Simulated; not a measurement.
# Glassy 61P2O5-28SrO-11Al2O3 (mol %) (97 atoms): from LDA to hybrid functionals

What does exact exchange change in glassy 61P2O5-28SrO-11Al2O3 (mol %) (97 atoms)?

Main program and level: unnamed code; Kohn-Sham DFT, PBE, PAW (set soft_2), plane waves.

## Step 1: The starting structure

The cell holds 97 atoms: 22 P, 5 Sr, 4 Al and 66 O. Its edges and angles: a = 11.092 Å, b = 11.092 Å, c = 11.092 Å, α = 90.0°, β = 90.0°, γ = 90.0°. 97 atoms (22 P, 5 Sr, 4 Al, 66 O) placed at random at 2.77 g/cm³, melted at 4000 K for 10 ps at fixed volume with the Morse and Coulomb pair potential with partial charges (Pedone, Malavasi, Menziani, Cormack and Segre, J. Phys. Chem. B 110, 11780 (2006)). Quenched from 4000 K to 300 K at 500 K/ps and fixed volume, held 10 ps at zero pressure.

Before any run, some limits are plain. The quench rate of 500 K/ps is orders of magnitude faster than experiment, which tends to freeze in extra defects. The network of bonds at the start is that of the classical potential that made the cell, and needn't be the one that DFT or experiment would give. Only the Γ point is sampled, in a cell whose shortest periodic width is 11 Å.

## Step 2: Plane-wave single point

This run is the reference for what follows, at a cutoff of 420 eV.

input.yaml reads:

```yaml
crystal:
  lattice:
    - [11.09234, 0.0, 0.0]
    - [0.0, 11.09234, 0.0]
    - [0.0, 0.0, 11.09234]
  atoms:
    - { symbol: P, position: [0.42168, 0.49255, 0.64361] }
    - { symbol: P, position: [0.22494, 0.91284, 0.40971] }
    - { symbol: P, position: [0.44825, 0.81542, 0.96527] }
    - { symbol: P, position: [0.09013, 0.64054, 0.73732] }
    - { symbol: P, position: [0.9796, 0.30938, 0.7935] }
    - { symbol: P, position: [0.69205, 0.44258, 0.57523] }
    - { symbol: P, position: [0.31883, 0.35939, 0.0155] }
    - { symbol: P, position: [0.13614, 0.18466, 0.13593] }
    - { symbol: P, position: [0.83237, 0.97508, 0.38557] }
    - { symbol: P, position: [0.58268, 0.42027, 0.08921] }
    - { symbol: P, position: [0.94626, 0.22133, 0.33217] }
    - { symbol: P, position: [0.02591, 0.82325, 0.25865] }
    - { symbol: P, position: [0.72288, 0.11785, 0.04063] }
    - { symbol: P, position: [0.78094, 0.70154, 0.57711] }
    - { symbol: P, position: [0.95757, 0.55678, 0.28459] }
    - { symbol: P, position: [0.68783, 0.32335, 0.33172] }
    - { symbol: P, position: [0.3599, 0.76728, 0.58895] }
    - { symbol: P, position: [0.40475, 0.25408, 0.76909] }
    - { symbol: P, position: [0.30196, 0.43487, 0.38559] }
    - { symbol: P, position: [0.8416, 0.87812, 0.97168] }
    - { symbol: P, position: [0.24491, 0.6217, 0.96469] }
    - { symbol: P, position: [0.6465, 0.83222, 0.77404] }
    - { symbol: Sr, position: [0.56218, 0.01021, 0.48761] }
    - { symbol: Sr, position: [0.00352, 0.95084, 0.64847] }
    - { symbol: Sr, position: [0.91185, 0.54421, 0.00337] }
    - { symbol: Sr, position: [0.43869, 0.10172, 0.25111] }
    - { symbol: Sr, position: [0.64381, 0.72618, 0.23497] }
    - { symbol: Al, position: [0.70129, 0.2973, 0.83082] }
    - { symbol: Al, position: [0.04805, 0.43148, 0.52751] }
    - { symbol: Al, position: [0.04541, 0.06283, 0.88649] }
    - { symbol: Al, position: [0.32108, 0.98834, 0.7793] }
    - { symbol: O, position: [0.89771, 0.09169, 0.35382] }
    - { symbol: O, position: [0.02326, 0.47907, 0.19967] }
    - { symbol: O, position: [0.4402, 0.5207, 0.7837] }
    - { symbol: O, position: [0.22089, 0.09796, 0.19875] }
    - { symbol: O, position: [0.7204, 0.96046, 0.31398] }
    - { symbol: O, position: [0.81419, 0.19334, 0.10808] }
    - { symbol: O, position: [0.36931, 0.35197, 0.6796] }
    - { symbol: O, position: [0.82527, 0.55181, 0.24467] }
    - { symbol: O, position: [0.31874, 0.53663, 0.29861] }
    - { symbol: O, position: [0.99733, 0.88648, 0.14275] }
    - { symbol: O, position: [0.1784, 0.01608, 0.8192] }
    - { symbol: O, position: [0.60418, 0.94478, 0.71692] }
    - { symbol: O, position: [0.26208, 0.80487, 0.49461] }
    - { symbol: O, position: [0.48396, 0.79431, 0.53522] }
    - { symbol: O, position: [0.56085, 0.48337, 0.60913] }
    - { symbol: O, position: [0.34563, 0.85739, 0.69544] }
    - { symbol: O, position: [0.00087, 0.68802, 0.27474] }
    - { symbol: O, position: [0.82328, 0.29508, 0.32081] }
    - { symbol: O, position: [0.53187, 0.26853, 0.79796] }
    - { symbol: O, position: [0.81899, 0.97691, 0.5183] }
    - { symbol: O, position: [0.19261, 0.61022, 0.83647] }
    - { symbol: O, position: [0.07477, 0.35652, 0.88293] }
    - { symbol: O, position: [0.65878, 0.38635, 0.98048] }
    - { symbol: O, position: [0.98712, 0.17124, 0.79183] }
    - { symbol: O, position: [0.76336, 0.558, 0.59343] }
    - { symbol: O, position: [0.13615, 0.98961, 0.47157] }
    - { symbol: O, position: [0.03697, 0.22149, 0.22707] }
    - { symbol: O, position: [0.68689, 0.40689, 0.44316] }
    - { symbol: O, position: [0.28175, 0.48906, 0.99888] }
    - { symbol: O, position: [0.70213, 0.74866, 0.67969] }
    - { symbol: O, position: [0.22943, 0.2868, 0.09118] }
    - { symbol: O, position: [0.93145, 0.87982, 0.34709] }
    - { symbol: O, position: [0.71858, 0.34225, 0.66171] }
    - { symbol: O, position: [0.82166, 0.75818, 0.03206] }
    - { symbol: O, position: [0.7559, 0.86486, 0.85739] }
    - { symbol: O, position: [0.00118, 0.27354, 0.44565] }
    - { symbol: O, position: [0.57876, 0.55144, 0.11181] }
    - { symbol: O, position: [0.76956, 0.98365, 0.04004] }
    - { symbol: O, position: [0.99596, 0.35647, 0.66872] }
    - { symbol: O, position: [0.37343, 0.12968, 0.72842] }
    - { symbol: O, position: [0.07938, 0.13386, 0.0256] }
    - { symbol: O, position: [0.54712, 0.79102, 0.86778] }
    - { symbol: O, position: [0.11975, 0.77134, 0.70558] }
    - { symbol: O, position: [0.85706, 0.34529, 0.8465] }
    - { symbol: O, position: [0.9523, 0.92997, 0.91311] }
    - { symbol: O, position: [0.35176, 0.71398, 0.9635] }
    - { symbol: O, position: [0.59873, 0.13223, 0.09634] }
    [... 13 atom lines left out ...]
    - { symbol: O, position: [0.63305, 0.36618, 0.21115] }
    - { symbol: O, position: [0.36325, 0.6327, 0.62298] }
    - { symbol: O, position: [0.34217, 0.28661, 0.8932] }
    - { symbol: O, position: [0.34112, 0.31167, 0.33273] }
    - { symbol: O, position: [0.96236, 0.51352, 0.41745] }
    - { symbol: O, position: [0.39446, 0.93267, 0.91749] }
kpoints:
  mp_grid: { grid: [1, 1, 1] }
hamiltonian:
  xc: pbe
scf:
  occupations: { method: fixed }
output:
  forces: true
  stress: true
  populations: true
  dos:
    method: { smearing: { sigma: 0.08 } }
    de: 0.1
    projected: { site_lists: { Al: [Al], O: [O], P: [P], Sr: [Sr] } }
  eigenvalues: true
  write_density: true
  write_potential: true
  volumetric_format: npy
```

Launch:

```bash
> dft run input.yaml --threads 4 --pin off --max-ram 8192MiB --backend cpu --events-out ev --progress --plain --runs-dir out
```

Numbers of over 12 decimals in the logs are rounded to 6 here.

The program printed:

```text
Engine: dft, aarch64-unknown-linux-gnu
Pseudopotentials: kind: paw
Pseudopotential: P, paw, valence charge 5, recommended cutoff 420 eV (normal), P.paw
Pseudopotential: Sr, paw, valence charge 10, recommended cutoff 420 eV (normal), Sr.paw
Pseudopotential: Al, paw, valence charge 3, recommended cutoff 420 eV (normal), Al.paw
Pseudopotential: O, paw, valence charge 6, recommended cutoff 420 eV (normal), O.paw
Functional definition: PBE
  parameter kappa = 0.804
  parameter beta = 0.066725
  exchange = pbe_x(kappa = kappa, mu = beta*pi^2/3)
  correlation = pbe_c(beta = beta)
Crystal: 97 atoms, lattice volume = 1364.802 Å³
Basis set: ecut = 420 eV, 26745 PW (Γ), exchange–correlation on 150×150×150 points (8 copies of the dense FFT grid, shifted against one another)
Bands: 381, of which v1, the nominal top of the filled ones, is band 284 counted from 1 (283 counted from 0)
Symmetry: 1 space group operations
Space group: P1 (ITA 1), of the structure as read, at distance tolerance 1.1e-4 Å
k-points: 1
Non-local potential: P, projectors of the file, l = 0: 2, l = 1: 2, l = 2: 2
Non-local potential: Sr, projectors of the file, l = 0: 3, l = 1: 2, l = 2: 2
Non-local potential: Al, projectors of the file, l = 0: 2, l = 1: 2, l = 2: 1
Non-local potential: O, projectors of the file, l = 0: 2, l = 1: 2, l = 2: 1
PAW form: soft (Blöchl's): semilocal exchange-correlation on the pseudo side does not see the compensation charge
PAW one-centre angular grid: P, 110 points (default); XC on 64 Gauss nodes
PAW one-centre angular grid: Sr, 110 points (default); XC on 64 Gauss nodes
PAW one-centre angular grid: Al, 110 points (default); XC on 64 Gauss nodes
PAW one-centre angular grid: O, 110 points (default); XC on 64 Gauss nodes
Initial density: superposition of atomic densities (neutral atoms: chi_scale 0, normalization atom), corrected by the library's trained network
Initial wavefunctions: pseudopotential atomic-orbital guess
Functional: x = pbe(κ = 0.804, μ = 0.219515), c = pbe(β = 0.066725)
SCF iter   1: F=—  HF=-73988.582582 eV  |F-HF|=—  |Δ(HF+E_count)|=         —  Δρ=5.91e-3  dr2=9.14e-1  ethr=1.77e-3  ⟨swp⟩=8.0  Hψ=1558  notcnv=0  defer=95
preconditioner: auto → Resta (q_TF=auto, 2.357 Å⁻¹)  ε∞=3.1  [insulator: Δε(μ)=2.227 eV  Ē_g=16.282 eV  n_scr=304 (ndim 8)  ℏωp=23.7 eV  f_vac=0.171  ε∞_Penn≈3.1]
SCF iter   2: F=—  HF=-73988.355949 eV  |F-HF|=—  |Δ(HF+E_count)|=   2.27e-1  Δρ=3.10e-3  dr2=2.17e-1  ethr=1.61e-4  ⟨swp⟩=3.0  Hψ=682  notcnv=0  defer=95
SCF iter   3: F=—  HF=-73988.299598 eV  |F-HF|=—  |Δ(HF+E_count)|=   5.64e-2  Δρ=1.39e-3  dr2=6.88e-2  ethr=3.82e-5  ⟨swp⟩=3.0  Hψ=662  notcnv=0  defer=95
SCF iter   4: F=—  HF=-73988.276302 eV  |F-HF|=—  |Δ(HF+E_count)|=   2.33e-2  Δρ=7.23e-4  dr2=8.29e-3  ethr=1.21e-5  ⟨swp⟩=4.0  Hψ=531  notcnv=0  defer=95
SCF iter   5: F=—  HF=-73988.275288 eV  |F-HF|=—  |Δ(HF+E_count)|=   1.01e-3  Δρ=4.25e-4  dr2=2.30e-3  ethr=1.46e-6  ⟨swp⟩=3.0  Hψ=667  notcnv=0  defer=95
SCF iter   6: F=—  HF=-73988.275122 eV  |F-HF|=—  |Δ(HF+E_count)|=   1.65e-4  Δρ=1.33e-4  dr2=2.24e-4  ethr=4.04e-7  ⟨swp⟩=3.0  Hψ=538  notcnv=0  defer=95
SCF iter   7: F=—  HF=-73988.275156 eV  |F-HF|=—  |Δ(HF+E_count)|=   3.34e-5  Δρ=6.62e-5  dr2=5.53e-5  ethr=3.94e-8  ⟨swp⟩=3.0  Hψ=613  notcnv=0  defer=95
SCF iter   8: F=—  HF=-73988.272832 eV  |F-HF|=—  |Δ(HF+E_count)|=   2.32e-3  Δρ=1.66e-5  dr2=4.25e-6  ethr=9.73e-9  ⟨swp⟩=3.0  Hψ=609  notcnv=0  defer=94
SCF iter   9: F=—  HF=-73988.272836 eV  |F-HF|=—  |Δ(HF+E_count)|=   3.53e-6  Δρ=1.05e-5  dr2=1.30e-6  ethr=7.47e-10  ⟨swp⟩=3.0  Hψ=561  notcnv=0  defer=94
SCF iter  10: F=—  HF=-73988.272836 eV  |F-HF|=—  |Δ(HF+E_count)|=   1.38e-7  Δρ=4.55e-6  dr2=2.77e-7  ethr=2.29e-10  ⟨swp⟩=3.0  Hψ=641  notcnv=0  defer=94
SCF iter  11: F=-73988.272836 eV  HF=-73988.272836 eV  |F-HF|=1.52e-8  |Δ(HF+E_count)|=   7.74e-8  Δρ=1.29e-6  dr2=2.73e-8  ethr=1.76e-11  ⟨swp⟩=33.0  Hψ=4827  notcnv=0
SCF 1 converged in 11 iterations: F = -73988.272836 eV  dr2 = 2.73e-8
  greatest PAW one-centre occupation: 0.987 electrons in one spin orbital (limit 2), on the Sr atom at site 23 (counted from 0), in its partial waves of l = 0
SCF converged after 11 iterations
Free energy (F): -73988.272836 eV
Harris-Foulkes:  -73988.272836 eV  (|F-HF|=1.52e-8)
Internal energy: -73988.272836 eV  (E = F + TS)
E sigma→0 (E₀):  -73988.272836 eV
Fermi energy:    5.324507 eV
--- Per-component energies (eV) ---
  E_band       = -3119.155033
  E_kinetic    = 14801.109579
  E_local      = -41166.191011  (includes V_loc(G=0)·N_el)
  E_nonlocal   = 4889.514614
  E_hartree    = 14849.115307
  E_xc         = -7297.830251
  E_vxc        = -8541.629177  (∫ρ·V_xc dr)
  E_paw        = -38348.762232  (= ΣΔE_a)
  E_vpaw       = -2800.363313  (= ΣTr[D̂ρ^β])
  E_aug_tail   = 0.167165  (compensation charges beyond the density's cutoff)
  E_ewald      = -21715.396008
  E_smearing   = -0.000000  (= −TS)
  E_closure    = -0.000000  (closes the sum)
  Σ components = -73988.272836   (vs F -73988.272836, Δ=0.00e0)
--- Forces (eV/Å), atoms counted from 1 ---
  atom   1  P     -1.03292426     0.70670917     2.25112433
  atom   2  P      0.16108900     0.19564837     2.96081968
  atom   3  P     -0.01388077     3.15574216     1.88885165
  atom   4  P     -2.14105412     2.34361087    -0.59170439
  atom   5  P      2.89700683     2.26039504     2.84431593
  atom   6  P     -3.19206124     0.70180915     3.46886405
  atom   7  P      1.62846264    -0.90705962    -2.27418659
  atom   8  P      2.39551155    -4.49268456     0.01810672
  atom   9  P      0.13257716    -2.46410151    -0.00094680
  atom  10  P      1.39621709     2.07328425    -2.23711025
  atom  11  P     -0.37003713     1.27933149     3.24598097
  atom  12  P     -2.89918763     1.76690073    -3.32398443
  atom  13  P      0.92373577     2.93875407     3.79922261
  atom  14  P      3.62228593     1.17230685    -5.43153816
[...]
atom  96  O     -0.57532681     0.84168727     0.28162576
  atom  97  O     -0.59911723     0.35976168    -0.00151894
  max |Σ_I F_I| component: 1.47e-4 eV/Å
--- Stress (GPa, compression-positive) ---
        3.134568      -0.398846       0.348497
       -0.398845       2.692421      -0.396300
        0.348502      -0.396301       1.670830
  P = ⅓ Tr σ = 2.4993 GPa (24.993 kbar)
--- Band table (eV) ---
  k-point 0: bands = ["-31.1425", "-30.2054", "-30.1134", "-29.4828", [... 365 levels ...], "12.8919", "12.9256", "12.9352", "12.9623", "13.0339", "13.0910", "13.1123", "13.1471", "13.2475", "13.3065", "13.3414", "13.3630"]
--- Löwdin populations: 97 sites ---
  site symbol       q [e]
     0      P      2.8846
     1      P      2.7606
     2      P      2.7546
[...]
96      O      6.7958
  spilling = 0.017045 (of n_electrons = 568.000000)
```

It took 27 s on 4 threads of Arm Neoverse V1, shared host; peak memory 1.7 GiB.

In the SCF lines HF is the Harris–Foulkes energy and dr2 the Hartree energy of the density residual, in eV; the loop may stop once dr2 is under the threshold and the program's other checks hold. Hψ counts applications of the Hamiltonian.

The run gave:

* free energy: -73988.2728 eV
* free energy per atom: -762.7657 eV/atom
* SCF cycles: 11
* pressure: 2.499 GPa
* r.m.s. force component: 1.627 eV/Å
* longest force: 6.633 eV/Å
* Fermi energy: 5.325 eV
* gap (highest filled to lowest empty level): 0.9929 eV
* spilling of the projection: 0.01705

The r.m.s. force component of 1.6 eV/Å and the pressure of 2.5 GPa set the scale for the differences below.

(Part 1 of 4 ends here.)

[Logs are printed without paths, hosts, clocks, repeated set-up lines and the standing remarks that a program may print on its own settings, such as how far it seeks lower states.]

[Hosts, paths, dates, database ids (printed as entryN), source tags and the programs' standing remarks are cut or masked in the printed files.]
